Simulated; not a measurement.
# The self-interstitial K_i (8-fold void) in KCl (Fm-3m) at charge +1, part 2 of 2

Wanted: the geometry of K_i (8-fold void) at charge +1 in KCl (Fm-3m), and the states that it brings. We take a cell of 54 host atoms with 1 K put in.

Plane-wave PAW DFT, PBEsol and r2SCAN; relaxation and single points of a defect supercell at fixed charge in a uniform background.

So far: The structure; Relaxation, PBEsol.

### Step 3. Single point on the relaxed structure

Level of this step: plane-wave PAW DFT, PBEsol; single point of a charged defect supercell on the structure relaxed with PBEsol.

Defect states can disperse in a cell of this size, so the energy is taken again at a 2×2×2 shifted mesh, on the relaxed structure. This run also reports how far each state near the gap is spread.

The sampling is now a 2×2×2 shifted mesh.

Input file qp1.point/input.yaml:

```yaml
crystal:
  checkpoint: "../qp1.relax.run"
  host: checkpoint
total_charge: 1
basis:
  ecutwfc: 420
  xc_grid: 2
hamiltonian:
  xc: pbesol
kpoints:
  mp_grid: { grid: [2, 2, 2], shift: [0.5, 0.5, 0.5] }
scf:
  occupations: { method: fermi_dirac, width: 0.01 }
  max_iter: 60
output:
  forces: true
  eigenvalues: true
  charged_corrections:
    epsilon: 2.38
    static_epsilon: 5.25
    defect_position: [0.75, 0.083333, 0.75]
  eigenstates: { localisation: true }
  populations: true
  band_densities: [{ bands: [v1, v1] }, { bands: [c1, c1] }]
  write_density: true
  write_potential: true
  volumetric_format: npy
  elf: true
checkpoint:
  read: "../qp1.relax.run"
  write: "../qp1.point.run"
  compress: false
  write_wavefunctions: false
  write_every: 100000
```

Run with:

```
> dft run input.yaml --threads 4 --pin off --max-ram 14131MiB --backend cpu --events-out ev --progress --plain --runs-dir out
```

Numbers of over 12 decimals in the logs are rounded to 6 here.

The program printed:

```text
[...]
crystal.checkpoint: the structure is that of <dir>, a `relax` run, at its step 5: its result, under pbesol at a charge of 1 e; 55 atoms read, 0 with a starting moment; crystal.structure_sha256 for this input is
[...]
Crystal: 55 atoms, lattice volume = 1642.389 Å³
Basis set: ecut = 420 eV, 32143 PW (Γ), exchange–correlation on 180×180×180 points (8 copies of the dense FFT grid, shifted against one another)
Bands: 275, of which v1, the nominal top of the filled ones, is band 220 counted from 1 (219 counted from 0)
Symmetry: 1 space group operations
[...]
k-points: 4 of 8 (time reversal used)
[...]
SCF iter   4: F=-71200.084768 eV  HF=-71200.084768 eV  |F-HF|=7.40e-8  |Δ(HF+E_count)|=   2.12e-6  Δρ=1.14e-6  dr2=3.01e-8  ethr=2.27e-11  ⟨swp⟩=18.2  Hψ=8754  notcnv=0
SCF 1 converged in 4 iterations: F = -71200.084768 eV  dr2 = 3.01e-8
[...]
SCF converged after 4 iterations
Free energy (F): -71200.084768 eV
[...]
Internal energy: -71200.084768 eV  (E = F + TS)
E sigma→0 (E₀):  -71200.084768 eV
Fermi energy:    3.752582 eV
[...]
--- Forces (eV/Å), atoms counted from 1 ---
  atom   1  K     -0.00005285    -0.00099799     0.00019984
  atom   2  Cl    -0.00050112     0.00023527    -0.00054059
  [... 2 atoms left out ...]
  atom   5  K     -0.00411363     0.00467711     0.00361027
  [... 18 atoms left out ...]
  atom  24  Cl    -0.00013343    -0.00090720    -0.00039639
  [... 11 atoms left out ...]
  atom  36  Cl    -0.00041786    -0.00107022    -0.00283655
  atom  37  K      0.00420129     0.00547996    -0.00384471
  [... 2 atoms left out ...]
  atom  40  Cl    -0.00002459     0.00028102    -0.00086404
  atom  41  K     -0.00438928    -0.00505000    -0.00485552
  atom  42  Cl    -0.00140682    -0.00018447    -0.00165993
  [... 4 atoms left out ...]
  atom  47  K      0.00365562    -0.00479922     0.00555119
  [... 6 atoms left out ...]
  atom  54  Cl    -0.00010852     0.00151079     0.00159144
  atom  55  K      0.00088873     0.00002547    -0.00022283
  max |Σ_I F_I| component: 4.00e-6 eV/Å
--- Charged-cell corrections in eV (Makov–Payne, q = +1.000 e, ε = 2.380 of the electrons, 5.250 with the ions) ---
[...]
E_corr1          = +0.740558  (monopole, q²α_M/2εL)
  F Makov-Payne    = n/a  (the rows are of the electrons' constant alone; dft place-levels tells what screens the charge)
[...]
--- Band table (eV) ---
[...]
[... further k-points left out ...]
--- Löwdin populations: 55 sites ---
  site symbol       q [e]
     0      K      8.2383
     1     Cl      7.6960
  [... 2 atoms left out ...]
     4      K      8.2214
  [... 18 atoms left out ...]
    23     Cl      7.6910
  [... 11 atoms left out ...]
    35     Cl      7.6945
    36      K      8.2215
  [... 2 atoms left out ...]
    39     Cl      7.6910
    40      K      8.2215
    41     Cl      7.6910
  [... 4 atoms left out ...]
    46      K      8.2215
  [... 6 atoms left out ...]
    53     Cl      7.6910
    54      K      8.2025
  spilling = 0.003823 (of n_electrons = 440.000000)
--- Band densities, each state counted as filled ---
  window                                       electrons  max residual (eV)  cut levels
  bands: [v1, v1]                               2.000000             3.4e-9           1
  bands: [c1, c1]                               2.000000             2.5e-4           0
```

The job ended after 1.8 min (4 threads of Arm Neoverse V2, shared host; peak memory 7.3 GiB; 6.9 min of CPU time).

In the SCF lines HF is the Harris–Foulkes energy and dr2 the Hartree energy of the density residual, in eV; the loop may stop once dr2 is under the threshold and the program's other checks hold. Hψ counts applications of the Hamiltonian.

Under PBEsol at a 2×2×2 shifted mesh the largest force component on this structure is 0.01 eV/Å.

From eigenstates.tsv, first k-point; energies on the run's zero. The participation number counts the atoms that a state is spread over, of 55; bands count from 0.

```csv
spin,band,energy (eV),occupation,participation,largest share on,share
both,214,0.993,2.00,15.7,Cl14,0.09
both,215,1.004,2.00,14.5,Cl10,0.14
both,216,1.005,2.00,14.4,Cl26,0.13
both,217,1.060,2.00,16.6,Cl2,0.10
both,218,1.121,2.00,19.2,Cl12,0.09
both,219,1.121,2.00,19.1,Cl2,0.09
both,220,6.376,0.00,51.7,K5,0.03
both,221,7.454,0.00,45.7,K41,0.05
both,222,7.616,0.00,31.2,K55,0.09
both,223,7.617,0.00,31.3,K55,0.09
both,224,7.799,0.00,50.1,Cl34,0.03
```

Under PBEsol at the first k-point of a 2×2×2 shifted mesh, the highest filled state is spread over 19 of 55 atoms, and the lowest empty one, 5.26 eV above it, is spread over 52 of 55 atoms.

Löwdin populations of the atoms near the centre, and their excess over far atoms of the same element, which can also hold differences between inequivalent host sites (the log counts sites from 0):

```csv
atom,distance from the centre (Å),electrons,excess
K55,0.01,8.202,-0.036
Cl24,2.80,7.691,-0.005
Cl54,2.80,7.691,-0.005
Cl40,2.80,7.691,-0.005
Cl42,2.81,7.691,-0.005
K41,3.13,8.222,-0.016
K37,3.14,8.222,-0.016
K5,3.14,8.221,-0.017
```

Smooth density of the highest filled band in the ac plane at fractional y = 0.083, through the centre, with atoms of K within 0.45 Å of it.

Ten steps, logarithmic in the rise over the least value, from '0' (0.00 × 1e-2 Å⁻³) to '9' (2.50 × 1e-2 Å⁻³), each cell a mean:
```
0124454320000000000000000000000000000
0124677753100000122210000000112210000
0013579986420000123321000000012332100
0001358998642000002332100000001233210
0000025788753100000112110001000012210
0000002456643100000000000000000000100
0000000123332100000000000000010000000
0000000000000000000000000000000000000
0001121100000011222100000000000000000
0001234321000012344320000000011110000
0000135554200001345432100000012332100
0000013565320000123454321000001233210
0000001355421000001244431000000122210
0000000123221000000123321000000001100
0000000000100000000001110000000000000
0011221100000000000000000012222100000
0123455421010001222110000023455431001
0024678764200002345432000024678764210
0013589997520001245654210013578997531
1000258998742000123555320001247899753
2000014677653100000133321000013577764
2000000245542100000001111000000135554
1000000001221000000000000000000001222
0011221000000000000000000000000000000
```
Columns run along a (13.2 Å), rows up along c (13.2 Å). Atoms in or near the plane, at fractional coordinates: K at (0.75, 0.75).

Smooth density of the lowest empty band in the ac plane at fractional y = 0.083, through the centre, with atoms of K within 0.45 Å of it.

Ten steps, logarithmic in the rise over the least value, from '0' (0.12 × 1e-3 Å⁻³) to '9' (8.51 × 1e-3 Å⁻³), each cell a mean:
```
2344444443102456666777766777766665410
3343211233333455543457788887653345543
5554202312455565423324678888642333456
6665412431356666643441466766653442356
7776642110245677765432354367545432356
7777665432345677777766676489974676667
7777766543345667777777788758984688877
6676666653224566677777778886553688876
4555555554101355555665567888655678876
5444311234422344321234445777643357776
7654203312455554312321456777642433677
7776522431355565532341256777753442367
7777653211345666654211246777776432356
6777665443455666665543456677777655556
6666666554445566666554455666777665555
5566665553223555556554223556666665433
2444444443101345545554200245544554310
2333211123322344322234432233321223432
4443213311344554312311455554312321344
5554312330245565531341245665531332034
5555542111245666654210246666654210134
5555554432345666766543456677766543334
5555555543345667777664456777776654444
4555555543224566777776445677777665322
```
Columns run along a (13.2 Å), rows up along c (13.2 Å). Atoms in or near the plane, at fractional coordinates: K at (0.75, 0.75).

Valence density in the ac plane at fractional y = 0.083, through the centre, with atoms of K within 0.45 Å of it. It is the smooth field of the valence electrons, not physical close to the nuclei.

Values in e/Å³, 13 rows by 16 columns, each cell a mean:
```
0.3 0.1 0.1 0.1 0.3 0.4 0.1 0.1 0.1 0.1 0.1 0.1 0.1 0.1 0.1 0.4
0.1 0.1 0.4 0.5 0.1 0.1 0.1 0.3 0.5 0.2 0.1 0.1 0.1 0.5 0.4 0.1
0.0 0.0 0.1 0.3 0.2 0.0 0.0 0.1 0.2 0.2 0.3 1.9 1.3 0.2 0.3 0.1
0.0 0.0 0.0 0.1 0.1 0.1 0.0 0.0 0.0 0.1 0.1 1.6 3.0 0.6 0.1 0.1
0.2 0.1 0.1 0.1 0.4 0.4 0.1 0.1 0.1 0.2 0.2 0.1 0.3 0.2 0.0 0.2
0.2 0.1 0.3 0.3 0.1 0.2 0.1 0.3 0.4 0.2 0.2 0.1 0.1 0.4 0.2 0.1
0.0 0.0 0.2 0.5 0.2 0.0 0.0 0.1 0.4 0.3 0.1 0.0 0.1 0.3 0.4 0.1
0.0 0.0 0.0 0.1 0.1 0.0 0.0 0.0 0.1 0.1 0.1 0.0 0.0 0.0 0.1 0.1
0.1 0.0 0.0 0.1 0.4 0.3 0.0 0.0 0.0 0.2 0.4 0.1 0.0 0.0 0.1 0.4
0.3 0.1 0.3 0.2 0.2 0.3 0.1 0.2 0.2 0.1 0.3 0.2 0.1 0.3 0.2 0.3
0.0 0.1 0.4 0.6 0.2 0.0 0.0 0.2 0.5 0.3 0.1 0.0 0.1 0.5 0.5 0.1
0.0 0.0 0.1 0.2 0.1 0.0 0.0 0.0 0.1 0.2 0.1 0.0 0.0 0.1 0.2 0.1
0.1 0.0 0.0 0.1 0.3 0.1 0.0 0.0 0.0 0.2 0.2 0.0 0.0 0.0 0.1 0.3
```
Columns run along a (13.2 Å), rows up along c (13.2 Å). Atoms in or near the plane, at fractional coordinates: K at (0.75, 0.75).

### Step 4. Single point on the relaxed structure, r2SCAN

r2SCAN on the same structure is run to see how far the result rests on the functional, though not on the errors that semilocal functionals share; the sampling changes too, to one point at (¼, ¼, ¼), so differences hold both changes.

The sampling is now one point at (¼, ¼, ¼).

Input file qp1.r2scan/input.yaml:

```yaml
crystal:
  checkpoint: "../qp1.relax.run"
  host: checkpoint
total_charge: 1
basis:
  ecutwfc: 500
  xc_grid: 2
hamiltonian:
  xc: r2scan
kpoints:
  mp_grid: { grid: [1, 1, 1], shift: [0.25, 0.25, 0.25] }
scf:
  occupations: { method: fermi_dirac, width: 0.01 }
  max_iter: 60
output:
  forces: true
  eigenvalues: true
  charged_corrections:
    epsilon: 2.38
    static_epsilon: 5.25
    defect_position: [0.75, 0.083333, 0.75]
checkpoint:
  write: "../qp1.r2scan.run"
  compress: false
  write_wavefunctions: false
  write_every: 100000
```

The program printed:

```text
[...]
Crystal: 55 atoms, lattice volume = 1642.389 Å³
Basis set: ecut = 500 eV, 41655 PW (Γ), exchange–correlation on 200×200×200 points (8 copies of the dense FFT grid, shifted against one another)
Bands: 275, of which v1, the nominal top of the filled ones, is band 220 counted from 1 (219 counted from 0)
Symmetry: 1 space group operations
[...]
k-points: 1
[...]
SCF iter   1: F=—  HF=-72568.603947 eV  |F-HF|=—  |Δ(HF+E_count)|=         —  Δρ=3.46e-3  dr2=9.27e-2  dr2_τ=5.70e-2  ethr=1.77e-3  ⟨swp⟩=7.0  Hψ=1147  notcnv=0  defer=30
[...]
SCF iter   3: F=—  HF=-72569.124648 eV  |F-HF|=—  |Δ(HF+E_count)|=   8.91e-3  Δρ=3.67e-4  dr2=1.30e-3  dr2_τ=2.31e-4  ethr=4.91e-6  ⟨swp⟩=4.0  Hψ=423  notcnv=0  defer=31
[...]
Fermi energy:    3.807217 eV
[...]
--- Forces (eV/Å), atoms counted from 1 ---
  atom   1  K     -0.00378651    -0.00636003    -0.00348783
  atom   2  Cl    -0.00103692    -0.00256618    -0.00105804
  [... 2 atoms left out ...]
  atom   5  K      0.05257386    -0.05136511    -0.05304106
  [... 18 atoms left out ...]
  atom  24  Cl     0.03197991    -0.03304235    -0.03189586
  [... 11 atoms left out ...]
  atom  36  Cl     0.00578455     0.00505939    -0.02722177
  atom  37  K     -0.05199594    -0.05014865     0.05283981
  [... 2 atoms left out ...]
  atom  40  Cl    -0.03087011    -0.03110785     0.03076977
  atom  41  K      0.05122915     0.05035392     0.05083622
  atom  42  Cl     0.03145032     0.03259792     0.03086234
  [... 4 atoms left out ...]
  atom  47  K     -0.05261987     0.05145073    -0.05024569
  [... 6 atoms left out ...]
  atom  54  Cl    -0.03119888     0.03365033    -0.02926201
  atom  55  K      0.00094818    -0.00062268    -0.00093663
  max |Σ_I F_I| component: 1.63e-3 eV/Å
[...]
E_corr1          = +0.740558  (monopole, q²α_M/2εL)
[...]
--- Band table (eV) ---
[...]
[key lines of the parts left out:]
SCF converged after 7 iterations
Free energy (F): -72569.124712 eV
```

It took 34 s on 4 threads; peak memory 3.5 GiB; 2.2 min of CPU time.

Under r2SCAN at one point at (¼, ¼, ¼) the largest force component on this structure is 0.05 eV/Å. Filled and empty levels lie 6.05 eV apart, against 5.25 eV under PBEsol at the same k-points.

From the caveats of place-levels on the PBEsol run of this state at a 2×2×2 shifted mesh, each cut to its opening words:

- charge +1: it parts from the run at its places by a charge that spreads by about 3.3 Å along one vector (1.9 Å or more is wide), by its potential at epsilon 2.38, taken [...]
- charge +1: its displacements don't fall off away from the defect: farther atoms stand 0.033 Å off the host's places

### Step 5. Outcome

| Item | Value |
| --- | --- |
| charge | +1 |
| total moment | none, the run has no spin polarisation |
| energy gained in the first finished relaxation of this state as set up | 1.50 eV, from the start as set up |
| largest displacement from the places given at the start (PBEsol) | 0.44 Å |
| neighbours of K55 (PBEsol) | Cl 2.80, Cl 2.80, Cl 2.80, Cl 2.80, K 3.14, K 3.14, K 3.14, K 3.14 Å |
| highest filled state at the first k-point | spread over 19 of 55 atoms |
| lowest empty state at the first k-point | 5.26 eV above it, spread over 52 of 55 atoms |

At charge +1 the cell relaxes by 1.50 eV from its start (a figure that depends in part on that start) in its first finished relaxation; after the last one (PBEsol) atoms stand up to 0.44 Å from the places given at the start; at the first k-point the highest filled state is spread over 19 of 55 atoms and the lowest empty one lies 5.26 eV above it. place-levels (PBEsol) holds charge +1 at 0 μB, and puts (+1/0) at 5.14 eV above the valence top, with a gap of 5.10 eV. The energy fell by 1.504 eV from the randomly displaced start; against the sites as typed, K5 ends farthest off, by 0.44 Å, once the mean shift is taken out. Against a neutral run at the same places, place-levels reads the difference in charge as wide (3.33 Å where it is widest against the cell, wide from 1.87 Å); the carrier so read can be that of either run. Keep in mind: PBEsol makes the gap too small and tends to spread out bound carriers.

[Logs are printed without paths, hosts, clocks, repeated set-up lines and the standing remarks that a program may print on its own settings, such as how far it seeks lower states.]

[Hosts, paths, dates, database ids (printed as entryN), source tags and the programs' standing remarks are cut or masked in the printed files.]

[A defect's name tells the site on which it was built; relaxed atoms can leave that site.]

[For some hosts the program warned that the k-mesh of the response run may be too coarse for force constants and the static dielectric constant; such warnings are not shown here.]
